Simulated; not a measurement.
# BN under biaxial strain, [111] free, part 2 of 3

How do the gap, the valleys and the masses of BN change in a film strained to its substrate, grown along [111]? The cell was relaxed beforehand at this level; its volume lies 1.4 % under that of the starting entry.

DFT r2SCAN, scalar-relativistic, plane waves, PAW; PAW set soft_1.

So far, gap on the ground-state mesh (eV): step 2 (tight relaxation) 4.99; step 4 (band edges, strain +0 %) 4.99; step 6 (band edges, strain -0.5 %) 5.00; step 8 (band edges, strain +0.5 %) 4.97.

### 10. Band edges, strain -1 %

input.yaml reads:

```yaml
crystal:
  lattice:
    - [0.013929654, 1.8003187826, 1.8003187826]
    - [1.8003187826, 0.013929654, 1.8003187826]
    - [1.8003187826, 1.8003187826, 0.013929654]
  atoms:
    - { symbol: B, position: [4.85441e-05, 4.85441e-05, 4.85441e-05] }
    - { symbol: "N", position: [0.2499514559, 0.2499514559, 0.2499514559] }
kpoints:
  mp_grid: { grid: [8, 8, 8] }
hamiltonian:
  xc: r2scan
  pseudopotentials: { kind: paw, paw: { folder: soft_1 } }
scf:
  occupations: { method: gaussian, width: 0.01 }
  n_extra_bands: 8
output:
  eigenvalues: true
  eigenstates:
    kpoints:
      - [0.0, 0.5, 0.5]
      - [1.7736e-05, 0.502292237, 0.502292237]
      - [0.002292237, 0.500017736, 0.502292237]
      - [0.002292237, 0.502292237, 0.500017736]
      - [0.001633397, 0.501633397, 0.503241713]
      - [-0.001608315, 0.501608315, 0.5]
      - [0.001633397, 0.503241713, 0.501633397]
      - [-0.001608315, 0.5, 0.501608315]
      [... 98 more points cut here ...]
checkpoint:
  read: start.run
  write: ck
  compress: false
  write_wavefunctions: false
  write_every: 100000
```

Run with:

```console
$ dft run input.yaml --threads 4 --pin off --max-ram 9216MiB --backend cpu --events-out ev --progress --plain --runs-dir out
```

Numbers of over 12 decimals in the logs are rounded to 6 here.

Log:

```text
[...]
Crystal: 2 atoms, lattice volume = 11.535 Å³
Basis set: ecut = 500 eV, 289 PW (Γ), exchange–correlation on 80×80×80 points (64 copies of the dense FFT grid, shifted against one another)
Bands: 12, of which v1, the nominal top of the filled ones, is band 4 counted from 1 (3 counted from 0)
Symmetry: 6 space group operations
[...]
k-points: 65 of 512 (time reversal used)
[...]
Fermi energy:    13.898695 eV
[...]
--- Band table (eV; the first three rows and the last of 65) ---
  k-point 0: bands = [-10.1868, 11.3389, 11.4022, 11.4022, 20.8022, 21.1614, 21.1614, 22.8457, ... 4 higher]
  k-point 1: bands = [-9.7848, 9.4207, 10.9433, 10.9893, 21.3025, 21.6421, 21.7788, 24.1238, ... 4 higher]
  k-point 2: bands = [-8.6192, 5.6016, 10.1522, 10.1746, 21.8625, 22.5669, 22.7819, 26.3080, ... 4 higher]
  k-point 64: bands = [-5.8836, 0.0526, 9.4167, 9.4167, 22.6942, 23.1091, 23.1091, 28.0306, ... 4 higher]
[key lines of the parts left out:]
SCF converged after 2 iterations
Free energy (F): -544.001112 eV
```

Run time: 0.87 s. Hardware: 4 threads of Intel Xeon Platinum 8375C at 2.90GHz (Ice Lake), shared host; peak memory 0.38 GiB; 2.9 s of CPU time.

Principal masses from central differences at 0.008 and 0.03 1/Å; none where several bands meet, where no mass tensor could be fitted or where the gap at the point is too small for a parabola. Band extrema:

```csv
band,point,k1,k2,k3,valleys in the zone,degeneracy,E - E_VBM (eV),direct gap there (eV),m1 (m_e),m2 (m_e),m3 (m_e),DOS mass of one valley (m_e),conductivity mass (m_e),non-parabolicity (1/eV)
conduction,X,0,0.5,0.5,3,1,4.993,10.15,0.279,0.302,0.864,0.418,0.373,-
valence,Γ,0,0,0,1,2,0,9.4,-,-,-,-,-,-
```

The gap is 4.993 eV, -1 meV against the first member of the series.

### 11. Cell, strain +1 %

input.yaml, the sections that differ from step 10:

```yaml
crystal:
  lattice:
    - [-0.013929654, 1.8085481438, 1.8085481438]
    - [1.8085481438, -0.013929654, 1.8085481438]
    - [1.8085481438, 1.8085481438, -0.013929654]
  atoms:
    - { symbol: B, position: [0.0, 0.0, 0.0] }
    - { symbol: "N", position: [0.25, 0.25, 0.25] }
scf:
  occupations: { method: gaussian, width: 0.02 }
output:
  forces: true
  stress: true
  eigenvalues: true
relax:
  adjacent_minimum: "off"
  f_tol: 0.001
  max_steps: 60
# kpoints, hamiltonian: as in step 10
# checkpoint: removed
```

Log:

```text
[...]
Crystal: 2 atoms, lattice volume = 11.968 Å³
Basis set: ecut = 500 eV, 313 PW (Γ), exchange–correlation on 80×80×80 points (64 copies of the dense FFT grid, shifted against one another)
Bands: 8, of which v1, the nominal top of the filled ones, is band 4 counted from 1 (3 counted from 0)
Symmetry: 6 space group operations
[...]
3.440556      -6.861736       3.440556
        3.440556       3.440556      -6.861736
  P = ⅓ Tr σ = -6.8617 GPa (-68.617 kbar)
--- Band table (eV; the first three rows and the last of 65) ---
[...]
--- Relaxed structure (3 steps of the walk, 3 accepted, 0 SCFs on fresh bases) ---
  F+E_penalty+E_count = -544.00152482 eV   max|allowed force component| = 2.638e-6 eV/Å
  atoms:
[...]
- { symbol: N, position: [0.250015, 0.250015, 0.250015] }
[key lines of the parts left out:]
SCF converged after 2 iterations
Free energy (F): -544.001525 eV
Fermi energy:    13.285072 eV
```

Elapsed: 1.6 s, on 4 threads; peak memory 0.42 GiB; 5.1 s of CPU time.

With a free strain of -0.16 %, built into this cell, the stress on the free axis is gone.

### 12. Band edges, strain +1 %

input.yaml reads:

```yaml
crystal:
  lattice:
    - [-0.013929654, 1.8085481438, 1.8085481438]
    - [1.8085481438, -0.013929654, 1.8085481438]
    - [1.8085481438, 1.8085481438, -0.013929654]
  atoms:
    - { symbol: B, position: [-1.48917e-05, -1.48917e-05, -1.48917e-05] }
    - { symbol: "N", position: [0.2500148917, 0.2500148917, 0.2500148917] }
kpoints:
  mp_grid: { grid: [8, 8, 8] }
hamiltonian:
  xc: r2scan
  pseudopotentials: { kind: paw, paw: { folder: soft_1 } }
scf:
  occupations: { method: gaussian, width: 0.01 }
  n_extra_bands: 8
output:
  eigenvalues: true
  eigenstates:
    kpoints:
      - [0.0, 0.5, 0.5]
      - [-1.7736e-05, 0.502302715, 0.502302715]
      - [0.002302715, 0.499982264, 0.502302715]
      - [0.002302715, 0.502302715, 0.499982264]
      - [0.001615724, 0.501615724, 0.503256531]
      - [-0.001640806, 0.501640806, 0.5]
      - [0.001615724, 0.503256531, 0.501615724]
      - [-0.001640806, 0.5, 0.501640806]
      [... 98 more points cut here ...]
checkpoint:
  read: start.run
  write: ck
  compress: false
  write_wavefunctions: false
  write_every: 100000
```

Log:

```text
[...]
Crystal: 2 atoms, lattice volume = 11.968 Å³
Basis set: ecut = 500 eV, 313 PW (Γ), exchange–correlation on 80×80×80 points (64 copies of the dense FFT grid, shifted against one another)
Bands: 12, of which v1, the nominal top of the filled ones, is band 4 counted from 1 (3 counted from 0)
Symmetry: 6 space group operations
[...]
k-points: 65 of 512 (time reversal used)
[...]
Fermi energy:    13.285106 eV
[...]
--- Band table (eV; the first three rows and the last of 65) ---
  k-point 0: bands = [-10.3530, 10.7724, 10.7724, 10.8162, 20.1737, 20.1737, 20.4169, 21.6430, ... 4 higher]
  k-point 1: bands = [-9.9676, 8.8189, 10.3971, 10.4274, 20.5609, 20.7584, 21.0633, 22.8401, ... 4 higher]
  k-point 2: bands = [-8.8532, 5.0919, 9.6533, 9.6621, 21.0022, 21.7427, 22.0087, 25.0931, ... 4 higher]
  k-point 64: bands = [-6.0245, -0.1386, 8.7093, 8.7093, 21.1533, 22.1231, 22.1231, 27.0767, ... 4 higher]
[key lines of the parts left out:]
SCF converged after 2 iterations
Free energy (F): -544.001525 eV
```

Elapsed: 0.74 s, on 4 threads; peak memory 0.39 GiB.

Principal masses from central differences at 0.008 and 0.03 1/Å; none where several bands meet, where no mass tensor could be fitted or where the gap at the point is too small for a parabola. Band extrema:

```csv
band,point,k1,k2,k3,valleys in the zone,degeneracy,E - E_VBM (eV),direct gap there (eV),m1 (m_e),m2 (m_e),m3 (m_e),DOS mass of one valley (m_e),conductivity mass (m_e),non-parabolicity (1/eV)
conduction,X,0,0.5,0.5,3,1,4.938,9.919,0.282,0.305,0.878,0.422,0.376,-
valence,Γ,0,0,0,1,1,0,9.357,0.242,1.29,1.29,0.738,0.527,-
```

The gap is 4.938 eV, -56 meV against the first member of the series.

### 13. Cell, strain -1.5 %

input.yaml, the sections that differ from step 12:

```yaml
crystal:
  lattice:
    - [0.020894481, 1.7982614422, 1.7982614422]
    - [1.7982614422, 0.020894481, 1.7982614422]
    - [1.7982614422, 1.7982614422, 0.020894481]
  atoms:
    - { symbol: B, position: [0.0, 0.0, 0.0] }
    - { symbol: "N", position: [0.25, 0.25, 0.25] }
scf:
  occupations: { method: gaussian, width: 0.02 }
output:
  forces: true
  stress: true
  eigenvalues: true
relax:
  adjacent_minimum: "off"
  f_tol: 0.001
  max_steps: 60
# kpoints, hamiltonian: as in step 12
# checkpoint: removed
```

Log:

```text
[...]
Crystal: 2 atoms, lattice volume = 11.428 Å³
Basis set: ecut = 500 eV, 289 PW (Γ), exchange–correlation on 80×80×80 points (64 copies of the dense FFT grid, shifted against one another)
Bands: 8, of which v1, the nominal top of the filled ones, is band 4 counted from 1 (3 counted from 0)
Symmetry: 6 space group operations
[...]
-5.802345      11.605273      -5.802345
       -5.802345      -5.802345      11.605273
  P = ⅓ Tr σ = 11.6053 GPa (116.053 kbar)
--- Band table (eV; the first three rows and the last of 65) ---
[...]
--- Relaxed structure (4 steps of the walk, 4 accepted, 0 SCFs on fresh bases) ---
  F+E_penalty+E_count = -543.99070402 eV   max|allowed force component| = 1.248e-5 eV/Å
  atoms:
[...]
- { symbol: N, position: [0.249914, 0.249914, 0.249914] }
[key lines of the parts left out:]
SCF converged after 2 iterations
Free energy (F): -543.990704 eV
Fermi energy:    14.062051 eV
```

Run time: 2.1 s. Hardware: 4 threads; peak memory 0.42 GiB.

With a free strain of +0.24 %, built into this cell, the stress on the free axis is gone.

### 14. Band edges, strain -1.5 %

input.yaml reads:

```yaml
crystal:
  lattice:
    - [0.020894481, 1.7982614422, 1.7982614422]
    - [1.7982614422, 0.020894481, 1.7982614422]
    - [1.7982614422, 1.7982614422, 0.020894481]
  atoms:
    - { symbol: B, position: [8.64957e-05, 8.64957e-05, 8.64957e-05] }
    - { symbol: "N", position: [0.2499135043, 0.2499135043, 0.2499135043] }
kpoints:
  mp_grid: { grid: [8, 8, 8] }
hamiltonian:
  xc: r2scan
  pseudopotentials: { kind: paw, paw: { folder: soft_1 } }
scf:
  occupations: { method: gaussian, width: 0.01 }
  n_extra_bands: 8
output:
  eigenvalues: true
  eigenstates:
    kpoints:
      - [0.0, 0.5, 0.5]
      - [2.6604e-05, 0.502289618, 0.502289618]
      - [0.002289618, 0.500026604, 0.502289618]
      - [0.002289618, 0.502289618, 0.500026604]
      - [0.001637816, 0.501637816, 0.503238008]
      - [-0.001600192, 0.501600192, 0.5]
      - [0.001637816, 0.503238008, 0.501637816]
      - [-0.001600192, 0.5, 0.501600192]
      [... 98 more points cut here ...]
checkpoint:
  read: start.run
  write: ck
  compress: false
  write_wavefunctions: false
  write_every: 100000
```

Log:

```text
[...]
Crystal: 2 atoms, lattice volume = 11.428 Å³
Basis set: ecut = 500 eV, 289 PW (Γ), exchange–correlation on 80×80×80 points (64 copies of the dense FFT grid, shifted against one another)
Bands: 12, of which v1, the nominal top of the filled ones, is band 4 counted from 1 (3 counted from 0)
Symmetry: 6 space group operations
[...]
k-points: 65 of 512 (time reversal used)
[...]
Fermi energy:    14.062063 eV
[...]
--- Band table (eV; the first three rows and the last of 65) ---
  k-point 0: bands = [-10.1442, 11.4658, 11.5686, 11.5686, 20.8541, 21.4166, 21.4166, 23.2073, ... 4 higher]
  k-point 1: bands = [-9.7379, 9.5776, 11.0707, 11.1460, 21.3742, 21.8911, 22.0419, 24.4794, ... 4 higher]
  k-point 2: bands = [-8.5591, 5.7346, 10.2738, 10.3130, 22.0324, 22.7552, 23.0479, 26.6307, ... 4 higher]
  k-point 64: bands = [-5.8486, 0.1012, 9.6020, 9.6020, 23.0954, 23.3653, 23.3653, 28.2764, ... 4 higher]
[key lines of the parts left out:]
SCF converged after 2 iterations
Free energy (F): -543.990704 eV
```

It took 0.86 s on 4 threads; peak memory 0.39 GiB; 2.9 s of CPU time.

Principal masses from central differences at 0.008 and 0.03 1/Å; none where several bands meet, where no mass tensor could be fitted or where the gap at the point is too small for a parabola. Band extrema:

```csv
band,point,k1,k2,k3,valleys in the zone,degeneracy,E - E_VBM (eV),direct gap there (eV),m1 (m_e),m2 (m_e),m3 (m_e),DOS mass of one valley (m_e),conductivity mass (m_e),non-parabolicity (1/eV)
conduction,X,0,0.5,0.5,3,1,4.987,10.17,0.273,0.307,0.856,0.416,0.371,-
valence,Γ,0,0,0,1,2,0,9.286,-,-,-,-,-,-
```

The gap is 4.987 eV, -8 meV against the first member of the series.

### 15. Cell, strain +1.5 %

input.yaml, the sections that differ from step 14:

```yaml
crystal:
  lattice:
    - [-0.0208522728, 1.8106476923, 1.8106476923]
    - [1.8106476923, -0.0208522728, 1.8106476923]
    - [1.8106476923, 1.8106476923, -0.0208522728]
  atoms:
    - { symbol: B, position: [0.0, 0.0, 0.0] }
    - { symbol: "N", position: [0.25, 0.25, 0.25] }
scf:
  occupations: { method: gaussian, width: 0.02 }
output:
  forces: true
  stress: true
  eigenvalues: true
relax:
  adjacent_minimum: "off"
  f_tol: 0.001
  max_steps: 60
# kpoints, hamiltonian: as in step 14
# checkpoint: removed
```

Log:

```text
[...]
Crystal: 2 atoms, lattice volume = 12.077 Å³
Basis set: ecut = 500 eV, 325 PW (Γ), exchange–correlation on 80×80×80 points (64 copies of the dense FFT grid, shifted against one another)
Bands: 8, of which v1, the nominal top of the filled ones, is band 4 counted from 1 (3 counted from 0)
Symmetry: 6 space group operations
[...]
5.031681     -10.060403       5.031681
        5.031681       5.031681     -10.060403
  P = ⅓ Tr σ = -10.0604 GPa (-100.604 kbar)
--- Band table (eV; the first three rows and the last of 65) ---
[...]
--- Relaxed structure (4 steps of the walk, 4 accepted, 0 SCFs on fresh bases) ---
  F+E_penalty+E_count = -543.99210062 eV   max|allowed force component| = 1.085e-5 eV/Å
  atoms:
[...]
- { symbol: N, position: [0.250011, 0.250011, 0.250011] }
[key lines of the parts left out:]
SCF converged after 2 iterations
Free energy (F): -543.992101 eV
Fermi energy:    13.137426 eV
```

The job ended after 1.8 s (4 threads; peak memory 0.42 GiB).

With a free strain of -0.23 %, built into this cell, the stress on the free axis is gone.

### 16. Band edges, strain +1.5 %

input.yaml reads:

```yaml
crystal:
  lattice:
    - [-0.0208522728, 1.8106476923, 1.8106476923]
    - [1.8106476923, -0.0208522728, 1.8106476923]
    - [1.8106476923, 1.8106476923, -0.0208522728]
  atoms:
    - { symbol: B, position: [-1.05569e-05, -1.05569e-05, -1.05569e-05] }
    - { symbol: "N", position: [0.2500105569, 0.2500105569, 0.2500105569] }
kpoints:
  mp_grid: { grid: [8, 8, 8] }
hamiltonian:
  xc: r2scan
  pseudopotentials: { kind: paw, paw: { folder: soft_1 } }
scf:
  occupations: { method: gaussian, width: 0.01 }
  n_extra_bands: 8
output:
  eigenvalues: true
  eigenstates:
    kpoints:
      - [0.0, 0.5, 0.5]
      - [-2.655e-05, 0.502305388, 0.502305388]
      - [0.002305388, 0.49997345, 0.502305388]
      - [0.002305388, 0.502305388, 0.49997345]
      - [0.001611382, 0.501611382, 0.503260311]
      - [-0.001648929, 0.501648929, 0.5]
      - [0.001611382, 0.503260311, 0.501611382]
      - [-0.001648929, 0.5, 0.501648929]
      [... 98 more points cut here ...]
checkpoint:
  read: start.run
  write: ck
  compress: false
  write_wavefunctions: false
  write_every: 100000
```

Log:

```text
[...]
Crystal: 2 atoms, lattice volume = 12.077 Å³
Basis set: ecut = 500 eV, 325 PW (Γ), exchange–correlation on 80×80×80 points (64 copies of the dense FFT grid, shifted against one another)
Bands: 12, of which v1, the nominal top of the filled ones, is band 4 counted from 1 (3 counted from 0)
Symmetry: 6 space group operations
[...]
k-points: 65 of 512 (time reversal used)
[...]
Fermi energy:    13.137460 eV
[...]
--- Band table (eV; the first three rows and the last of 65) ---
  k-point 0: bands = [-10.3938, 10.6228, 10.6228, 10.6816, 19.9344, 19.9344, 20.2313, 21.4451, ... 4 higher]
  k-point 1: bands = [-10.0124, 8.6741, 10.2565, 10.2963, 20.3109, 20.5107, 20.9573, 22.5664, ... 4 higher]
  k-point 2: bands = [-8.9105, 4.9693, 9.5298, 9.5384, 20.7608, 21.4888, 21.8943, 24.8096, ... 4 higher]
  k-point 64: bands = [-6.0608, -0.1860, 8.5399, 8.5399, 20.7832, 21.8855, 21.8855, 26.8445, ... 4 higher]
[key lines of the parts left out:]
SCF converged after 2 iterations
Free energy (F): -543.992101 eV
```

Wall time 0.74 s (4 threads); peak memory 0.39 GiB; 2.4 s of CPU time.

Principal masses from central differences at 0.008 and 0.03 1/Å; none where several bands meet, where no mass tensor could be fitted or where the gap at the point is too small for a parabola. Band extrema:

```csv
band,point,k1,k2,k3,valleys in the zone,degeneracy,E - E_VBM (eV),direct gap there (eV),m1 (m_e),m2 (m_e),m3 (m_e),DOS mass of one valley (m_e),conductivity mass (m_e),non-parabolicity (1/eV)
conduction,X,0,0.5,0.5,3,1,4.912,9.821,0.277,0.312,0.882,0.424,0.377,-
valence,Γ,0,0,0,1,1,0,9.253,0.248,1.28,1.28,0.741,0.537,-
```

The gap is 4.912 eV, -82 meV against the first member of the series.

### 17. Cell, strain -2 %

input.yaml, the sections that differ from step 16:

```yaml
crystal:
  lattice:
    - [0.0278675264, 1.7962123204, 1.7962123204]
    - [1.7962123204, 0.0278675264, 1.7962123204]
    - [1.7962123204, 1.7962123204, 0.0278675264]
  atoms:
    - { symbol: B, position: [0.0, 0.0, 0.0] }
    - { symbol: "N", position: [0.25, 0.25, 0.25] }
scf:
  occupations: { method: gaussian, width: 0.02 }
output:
  forces: true
  stress: true
  eigenvalues: true
relax:
  adjacent_minimum: "off"
  f_tol: 0.001
  max_steps: 60
# kpoints, hamiltonian: as in step 16
# checkpoint: removed
```

Log:

```text
[...]
Crystal: 2 atoms, lattice volume = 11.321 Å³
Basis set: ecut = 500 eV, 289 PW (Γ), exchange–correlation on 80×80×80 points (64 copies of the dense FFT grid, shifted against one another)
Bands: 8, of which v1, the nominal top of the filled ones, is band 4 counted from 1 (3 counted from 0)
Symmetry: 6 space group operations
[...]
-7.920715      -7.920715      15.842251
  P = ⅓ Tr σ = 15.8423 GPa (158.423 kbar)
--- Band table (eV; the first three rows and the last of 65) ---
[...]
--- Relaxed structure (4 steps of the walk, 4 accepted, 0 SCFs on fresh bases) ---
  F+E_penalty+E_count = -543.97585080 eV   max|allowed force component| = 1.268e-5 eV/Å
  atoms:
    - { symbol: B, position: [0.000134132, 0.000134132, 0.000134132] }
    - { symbol: N, position: [0.249866, 0.249866, 0.249866] }
[key lines of the parts left out:]
SCF converged after 2 iterations
Free energy (F): -543.975851 eV
Fermi energy:    14.227245 eV
```

Wall time 2.1 s (4 threads); peak memory 0.42 GiB.

With a free strain of +0.32 %, built into this cell, the stress on the free axis is gone.

(Part 2 of 3 ends here.)

[Launcher and loader lines and one remark on files are left out of these logs.]

[Logs are printed without paths, hosts, clocks, repeated set-up lines and the standing remarks that a program may print on its own settings, such as how far it seeks lower states.]

[Hosts, paths, dates, database ids (printed as entryN), source tags and the programs' standing remarks are cut or masked in the printed files.]
